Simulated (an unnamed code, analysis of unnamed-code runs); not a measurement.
**Formation energy and levels of the vacancy V_C in MgB2C2 (Pnnm)**

Aim: at which Fermi levels does V_C in MgB2C2 (Pnnm) change its charge? The model is a cell of 60 host atoms with 1 C taken out.

Calculated with the unnamed code; place-levels on PBEsol runs: charge-transition levels and formation energies with image-charge correction and potential alignment at the atomic sites; PAW set soft_1.

## 1. The structure

The cell holds 59 atoms: 12 Mg, 24 B and 23 C. Cell: a = 8.528 Å, b = 8.528 Å, c = 8.298 Å, α = 90.0°, β = 90.0°, γ = 65.6°. It derives from MgB2C2 (space group Pnnm). Nearest the centre at fractional (0.503, 0.718, 0.500): B28 at 1.57 Å, B48 at 1.59 Å, B29 at 1.59 Å, Mg43 at 2.33 Å, Mg24 at 2.33 Å, Mg22 at 2.39 Å, C59 at 2.72 Å, C39 at 2.72 Å.

Screening for the image-charge correction: ε∞ = (10.49, 6.47, 9.36), ε0 = (15.97, 10.30, 13.23), from a response run on this crystal (DFPT, PBEsol) at that run's own cell.

The cell's shortest repeat is 8.3 Å.

## 2. Charge states

A transition level is the Fermi level at which two charge states cost the same, so each charge needs its own total energy, at its own relaxed structure.

Each atom starts 0.05 Å or so off its site in a random direction: a symmetric start keeps its symmetry, and would miss off-centre moves and Jahn–Teller distortions. Forces are taken at the zone centre alone. The cell holds 1 electron fewer than the neutral one, with a uniform background that keeps it neutral on the whole. The electron count is odd, so at least one spin is unpaired; this run locks the moment at 1 μB.

The sampling was tested on the host first: at the k-points planned (1x1x1 Gamma-centred) its energy lies -0.011 eV an atom from the dense-mesh value, under the bound of 0.02 eV set for this test; that bounds the host's error, not the defect's.

One state's input; the others differ in charge, spin, start and seed, and in occupations where the table says so.

Input file qp1_M1.relax_smeared/input.yaml:

```yaml
crystal:
  lattice:
    - [4.61713647, 7.17054466, 0.0]
    - [-4.61713647, 7.17054466, 0.0]
    - [0.0, 0.0, 8.29776874]
  atoms:
    - { symbol: Mg, position: [0.0, 0.5, 0.16666667] }
    - { symbol: Mg, position: [0.5, 0.0, 0.16666667] }
[... 5 atom lines left out ...]
    - { symbol: B, position: [0.69313179, 0.57726897, 0.16666667] }
[... 5 atom lines left out ...]
    - { symbol: C, position: [0.502565, 0.71825059, 0.16666667] }
[... 7 atom lines left out ...]
    - { symbol: Mg, position: [0.5, 0.0, 0.5] }
[... 1 atom line left out ...]
    - { symbol: Mg, position: [0.5, 0.5, 0.33333333] }
    - { symbol: B, position: [0.30686821, 0.42273103, 0.5] }
    - { symbol: B, position: [0.80686821, 0.92273103, 0.5] }
    - { symbol: B, position: [0.19313179, 0.07726897, 0.5] }
    - { symbol: B, position: [0.69313179, 0.57726897, 0.5] }
    - { symbol: B, position: [0.42273103, 0.80686821, 0.33333333] }
[... 4 atom lines left out ...]
    - { symbol: C, position: [0.497435, 0.28174941, 0.5] }
[... 3 atom lines left out ...]
    - { symbol: C, position: [0.28174941, 0.997435, 0.33333333] }
    - { symbol: C, position: [0.78174941, 0.497435, 0.33333333] }
[... 1 atom line left out ...]
    - { symbol: Mg, position: [0.5, 0.0, 0.83333333] }
[... 1 atom line left out ...]
    - { symbol: Mg, position: [0.5, 0.5, 0.66666667] }
[... 3 atom lines left out ...]
    - { symbol: B, position: [0.69313179, 0.57726897, 0.83333333] }
    - { symbol: B, position: [0.42273103, 0.80686821, 0.66666667] }
[... 4 atom lines left out ...]
    - { symbol: C, position: [0.502565, 0.71825059, 0.83333333] }
[... 4 atom lines left out ...]
    - { symbol: C, position: [0.28174941, 0.997435, 0.66666667] }
    - { symbol: C, position: [0.78174941, 0.497435, 0.66666667] }
  host:
    repeats: [1, 1, 3]
    atoms:
      - { symbol: Mg, position: [0.0, 0.5, 0.5] }
      - { symbol: Mg, position: [0.5, 0.0, 0.5] }
      # ... 18 more atoms of the perfect host
total_charge: 1
basis:
  ecutwfc: 420
  xc_grid: 2
hamiltonian:
  xc: pbesol
  pseudopotentials: { kind: paw, paw: { folder: soft_1 }, xc_functional: pbe }
kpoints:
  mp_grid: { grid: [1, 1, 1] }
magnetization:
  spin_polarized: true
  initial_magnetization: 1
  spin_locking: { lock_magnetization: hard }
scf:
  occupations: { method: fermi_dirac, width: 0.01 }
  max_iter: 60
output:
  forces: true
  charged_corrections:
    epsilon: [10.49, 6.47, 9.36]
    static_epsilon: [15.97, 10.3, 13.23]
    defect_position: [0.502565, 0.718251, 0.5]
relax:
  f_tol: 0.01
  max_steps: 80
  random_displacement: { amplitude: 0.05, seed: 3043 }
checkpoint:
  write: "../qp1_M1.relax_smeared.run"
  compress: false
  write_wavefunctions: true
  write_every: 100000
```

Started as:

```bash
dft run input.yaml --threads 4 --pin off --max-ram 7536MiB --backend cpu --events-out ev --progress --plain --runs-dir out
```

The run of this state that the levels use, under PBEsol:

Input file qp1_M1.point/input.yaml:

```yaml
crystal:
  checkpoint: "../qp1_M1.relax_smeared.run"
  host: checkpoint
total_charge: 1
basis:
  ecutwfc: 420
  xc_grid: 2
hamiltonian:
  xc: pbesol
  pseudopotentials: { kind: paw, paw: { folder: soft_1 }, xc_functional: pbe }
kpoints:
  mp_grid: { grid: [1, 1, 1] }
magnetization:
  spin_polarized: true
  initial_magnetization: 1
  spin_locking: { lock_magnetization: hard }
scf:
  occupations: { method: fermi_dirac, width: 0.01 }
  max_iter: 60
output:
  forces: true
  eigenvalues: true
  charged_corrections:
    epsilon: [10.49, 6.47, 9.36]
    static_epsilon: [15.97, 10.3, 13.23]
    defect_position: [0.502565, 0.718251, 0.5]
  eigenstates: { localisation: true }
  populations: true
  efg: {}
  band_densities: [{ bands: [v1, v1] }, { bands: [c1, c1] }]
  write_density: true
  write_potential: true
  volumetric_format: npy
checkpoint:
  read: "../qp1_M1.relax_smeared.run"
  write: "../qp1_M1.point.run"
  compress: false
  write_wavefunctions: false
  write_every: 100000
```

Relaxations under PBEsol at the zone centre alone; times on 4 threads of Arm Neoverse V2, shared host:

```
charge  moment (μB)  occupations    outcome  steps  largest displacement against the far atoms (Å)  time
     0            0  fermi-dirac  converged      9                                            0.17  17 s
    +1            1  fermi-dirac  converged      9                                            0.14  33 s
    +2            0  fermi-dirac  converged     10                                            0.20  19 s
     0            2  fermi-dirac  converged      9                                            0.14  37 s
```

Single points under PBEsol at the zone centre alone; times on 4 threads of Arm Neoverse V2, shared host:

```
charge  moment (μB)  occupations    outcome   time
     0            0  fermi-dirac  converged  1.9 s
    +1            1  fermi-dirac  converged  9.3 s
    +2            0  fermi-dirac  converged  1.8 s
     0            2  fermi-dirac  converged  7.8 s
```

Distances (Å) from the ideal centre to the nearest atoms after relaxation with PBEsol:

```
charge  moment (μB)      1.      2.      3.       4.       5.       6.
     0            0  B 1.47  B 1.65  B 1.66  Mg 2.26  Mg 2.33  Mg 2.33
     0            2  B 1.58  B 1.72  B 1.72  Mg 2.29  Mg 2.34  Mg 2.34
    +1            1  B 1.59  B 1.72  B 1.73  Mg 2.29  Mg 2.33  Mg 2.34
    +2            0  B 1.71  B 1.77  B 1.77  Mg 2.34  Mg 2.34  Mg 2.37
```

## 3. Levels against the band edges, PBEsol

A charged cell interacts with its images and the background, and its potential has another zero than the host's. place-levels removes the first by a point-charge model, screened by the static dielectric constant since the ions have relaxed around the charge, and the second by comparing potentials at atoms far from the defect.

The host is a run of the defect-free crystal in the same cutoffs, grids and k-points, so that basis and sampling errors cancel in part in the differences. Its band edges come from a run of the primitive cell that searches the zone for them. The host is run in a cell of 20 atoms on a matching mesh. Chemical potentials are energies per atom of C (diamond), run with the same functional and cutoff. Carbon is taken as diamond, which semilocal functionals can put about 0.1 eV an atom over graphite.

Input file levels.point.yaml:

```yaml
host:
  run: host.point.run
  levels_from: { run: edges.point.run }
states: [q0.point.run, qp1_M1.point.run, qp2.point.run, q0_M2.point.run]
geometry_from:
  q0.point.run: q0.relax_smeared.run
  qp1_M1.point.run: qp1_M1.relax_smeared.run
  qp2.point.run: qp2.relax_smeared.run
  q0_M2.point.run: q0_M2.relax_smeared.run
  host.point.run: host.relax.run
chemical_potentials:
  C:
    energy: -246.668769
    dataset: "<sha256 of the dataset>"
epsilon: [10.49, 6.47, 9.36]
static_epsilon: [15.97, 10.3, 13.23]
vertical:
  - { from: qp1_M1.point.run, to: qp1_M1.point_neutral.run }
  - { from: qp2.point.run, to: qp2.point_neutral.run }
```

Started as:

```bash
dft place-levels levels.point.yaml -- --threads 4 --pin off --max-ram 7536MiB
```

Numbers of over 12 decimals in the logs are rounded to 6 here.

The program printed:

```text
[... repeated set-up lines and file paths are left out, and long positions are rounded to six places ...]
(+2/+1) 0.290 eV above the valence edge, 0.964 eV under the conduction edge
(+1/0) 0.509 eV above the valence edge, 0.745 eV under the conduction edge
formation energy of charge +2: +2.983 eV with the Fermi level at the valence edge
formation energy of charge +1: +3.273 eV with the Fermi level at the valence edge
formation energy of charge 0: +3.782 eV with the Fermi level at the valence edge
vertical +1 to 0: no energy, since no alignment is typed
  the change from vertical[0].from (qp1_M1.point.run) to vertical[0].to (qp1_M1.point_neutral.run): by its potential at epsilon [10.49, 6.47, 9.36] it stands at 0.593 0.659 0.499, with an rms radius of about 3.4 Å (1.7 2.1 2.0 Å across the planes of the [...]
vertical +2 to 0: no energy, since no alignment is typed
  the change from vertical[1].from (qp2.point.run) to vertical[1].to (qp2.point_neutral.run): by its potential at epsilon [10.49, 6.47, 9.36] it stands at 0.604 0.661 0.500, with an rms radius of about 3.5 Å (1.7 2.2 2.1 Å across the planes of the cell's [...]
  edges by pbesol of host.levels_from (edges.point.run), its mesh sampled to repeats of 27.66 Å (the valence edge +0.052 eV and the conduction edge -0.169 eV from those of the host's own run), gap 1.254 eV; the host is sampled to repeats of 8.30 Å
  the defect's cells are sampled to repeats of 8.30 Å, like sampling
  charge +2: -32305.0377 eV with its correction of +0.234 eV, at epsilon [15.97, 10.3, 13.23], aligned at sites: -0.2706 eV, mean over 30 atomic sites at or beyond 4.15 Å from the host's site at [0.5044, 0.7159, 0.5000] by the defect at [0.5026, 0.7183, [...]
  charge +1: -32296.5798 eV with its correction of -0.029 eV, at epsilon [15.97, 10.3, 13.23], aligned at sites: -0.2228 eV, mean over 30 atomic sites at or beyond 4.15 Å from the host's site at [0.5044, 0.7159, 0.5000] by the defect at [0.5026, 0.7183, [...]
  charge 0: +0.000 eV for its dipole among its images, +0.208 omitted
  charge 0: states[3] (q0_M2.point.run) stands 0.583 eV higher, with a moment of 2.00 μB against 0.00
  of states[2] (qp2.point.run): it parts from the run at its places by a charge that spreads by about 2.2 Å along one vector (1.3 Å or more is wide), by its potential at epsilon [10.49, 6.47, 9.36], taken for that of held ions (one typed too small widens it), [...]
  of states[1] (qp1_M1.point.run): it parts from the run at its places by a charge that spreads by about 2.1 Å along one vector (1.3 Å or more is wide), by its potential at epsilon [10.49, 6.47, 9.36], taken for that of held ions (one typed too small widens [...]
  of states[0] (q0.point.run): its only k-point is the zone centre, where a defect's energies can be off by tenths of an eV or more: see "From the zone centre to a mesh" in the quickstart; [...]
  of states[3] (q0_M2.point.run): its only k-point is the zone centre, where a defect's energies can be off by tenths of an eV or more: see "From the zone centre to a mesh" in the quickstart; [...]
  of vertical[0].from (qp1_M1.point.run): its only k-point is the zone centre, where a defect's energies can be off by tenths of an eV or more: see "From the zone centre to a mesh" in the quickstart; [...]
  of vertical[0].to (qp1_M1.point_neutral.run): its only k-point is the zone centre, where a defect's energies can be off by tenths of an eV or more: see "From the zone centre to a mesh" in the quickstart; [...]
  of vertical[1].from (qp2.point.run): its only k-point is the zone centre, where a defect's energies can be off by tenths of an eV or more: see "From the zone centre to a mesh" in the quickstart; [...]
  of vertical[1].to (qp2.point_neutral.run): its only k-point is the zone centre, where a defect's energies can be off by tenths of an eV or more: see "From the zone centre to a mesh" in the quickstart; [...]
```

The job ended after 0.3 s (4 threads of Arm Neoverse V2, shared host).

Levels between the charges placed, in eV above the valence top:

```
        gap (eV)  (+2/+1)  (+1/0)
PBEsol      1.25     0.29    0.51
```

Corrections by state:

```
charge  moment (μB)  image terms and alignment (eV)  band filling (eV)                                  ε used  over the lowest of its charge, as the program ranks them, band filling apart (eV)
    +2          0.0                           0.234                  -  principal values (10.30, 13.23, 15.97)                                                                              0.000
    +1          1.0                          -0.029                  -  principal values (10.30, 13.23, 15.97)                                                                              0.000
     0          0.0                           0.000                  -                                       -                                                                              0.000
     0          2.0                           0.000                  -                                       -                                                                              0.583
```

The charged structures listed were also run neutral, and place-levels reads from each pair, by the potential or the spins, how wide the charge is by which they differ; that can be the carrier of either run.

```
charge  rms radius (Å)  spread where it is widest against the cell (Å)  wide from (Å)  reading
    +2             3.5                                            2.23           1.34     wide
    +1             3.4                                            2.13           1.34     wide
```

The neutral runs of these pairs need not share the spin of the lowest neutral state, and very wide values only mean spread over the cell.

From the program's caveats on the states, each cut to its opening words:

- charge +2: it parts from the run at its places by a charge that spreads by about 2.2 Å along one vector (1.3 Å or more is wide), by its potential at epsilon [10.49, 6.47, [...]
- charge +2, +1 (1 μB), 0, 0 (2 μB): its only k-point is the zone centre, where a defect's energies can be off by tenths of an eV or more
- charge +2: its displacements don't fall off away from the defect: farther atoms stand 0.03 Å off the host's places
- charge +1 (1 μB): it parts from the run at its places by a charge that spreads by about 2.1 Å along one vector (1.3 Å or more is wide), by its potential at epsilon [10.49, 6.47, [...]
- charge +1 (1 μB): its alignment with the host at atomic sites is doubtful: the mean over the far sites moves by -0.0775 eV from their farther parts to their nearer, more than [...]
- charge +1 (1 μB): the far atoms show a dipole or second moment of the defect's charge, for which the correction takes or leaves out 0.091 eV: further moments aren't read, and [...]
- charge +1 (1 μB): its displacements don't fall off away from the defect: farther atoms stand 0.032 Å off the host's places
- charge +1 (1 μB): flagged: stability check not made
- charge 0: its alignment with the host at atomic sites is doubtful: the mean over the far sites moves by -0.0978 eV from their farther parts to their nearer, more than [...]
- charge 0: the far atoms show a dipole or second moment of the defect's charge, for which the correction takes or leaves out 0.208 eV: further moments aren't read, and [...]
- charge 0: its displacements don't fall off away from the defect: farther atoms stand 0.033 Å off the host's places
- charge 0 (2 μB): its alignment with the host at atomic sites is doubtful: the mean over the far sites moves by -0.1220 eV from their farther parts to their nearer, more than [...]
- charge 0 (2 μB): the far atoms show a dipole or second moment of the defect's charge, for which the correction takes or leaves out 0.089 eV: further moments aren't read, and [...]
- charge 0 (2 μB): its moments are held at its close (magnetization.spin_locking), by a field of 0.144 eV a Bohr magneton, and its energy and levels are of the state that this [...]

Chemical potentials of the elements' reference phases, run alike. Formation energies (elemental references), with the Fermi level at the valence top and at the conduction bottom (gap 1.25 eV):

```
charge  at valence top (eV)  at conduction bottom (eV)  correction included (eV)
    +2                 2.98                       5.49                      0.23
    +1                 3.27                       4.53                     -0.03
     0                 3.78                       3.78                      0.00
```

```json
{"Fermi level (eV)": "0.00", "lowest formation energy (eV)": "2.98"}
{"Fermi level (eV)": "0.11", "lowest formation energy (eV)": "3.21"}
{"Fermi level (eV)": "0.23", "lowest formation energy (eV)": "3.44"}
{"Fermi level (eV)": "0.34", "lowest formation energy (eV)": "3.62"}
{"Fermi level (eV)": "0.46", "lowest formation energy (eV)": "3.73"}
{"Fermi level (eV)": "0.57", "lowest formation energy (eV)": "3.78"}
{"Fermi level (eV)": "0.68", "lowest formation energy (eV)": "3.78"}
{"Fermi level (eV)": "0.80", "lowest formation energy (eV)": "3.78"}
{"Fermi level (eV)": "0.91", "lowest formation energy (eV)": "3.78"}
{"Fermi level (eV)": "1.03", "lowest formation energy (eV)": "3.78"}
{"Fermi level (eV)": "1.14", "lowest formation energy (eV)": "3.78"}
{"Fermi level (eV)": "1.25", "lowest formation energy (eV)": "3.78"}
```

## 4. Summary of results

```json
{"gap of the host": "1.25 eV (PBEsol)", "level (plus 2/plus 1)": "0.29 eV above the valence top", "level (plus 1/0)": "0.51 eV above the valence top", "lowest of the charges placed, just above the valence top (0.02 eV)": "+2", "lowest of the charges placed, just below the conduction bottom (0.02 eV)": "0", "lowest formation energy at mid-gap of the charges run, elemental references": "3.78 eV"}
```

Of the charges placed (0, +1 and +2), the lowest changes at 0.29 eV (+2/+1) and 0.51 eV (+1/0) above the valence top, in a gap of 1.25 eV. Charges above +2 and below 0 were not placed, so these runs say nothing of levels that involve them. States placed: +2 at 0 μB; +1 at 1 μB; 0 at 0 μB and 2 μB. Other spin states or structures, where not listed, weren't placed. The program doubts the alignment of potentials for at least one state, a sign that the cell is small. Keep in mind: sampling at the zone centre alone can move energies of charged and open-shell states by tenths of an eV or more in cells of this size; the images are only 8.3 Å apart; PBEsol makes the gap too small and tends to spread out bound carriers.

[Logs are printed without paths, hosts, clocks, repeated set-up lines and the standing remarks that a program may print on its own settings, such as how far it seeks lower states.]

[Hosts, paths, dates, database ids (printed as entryN), source tags and the programs' standing remarks are cut or masked in the printed files.]

[Where a table of states has a column of steps, it counts the stored structures, which are thinned; the runs took as many ionic steps or more.]

[A defect's name tells the site on which it was built; relaxed atoms can leave that site.]

[For some hosts the program warned that the k-mesh of the response run may be too coarse for force constants and the static dielectric constant; such warnings are not shown here.]
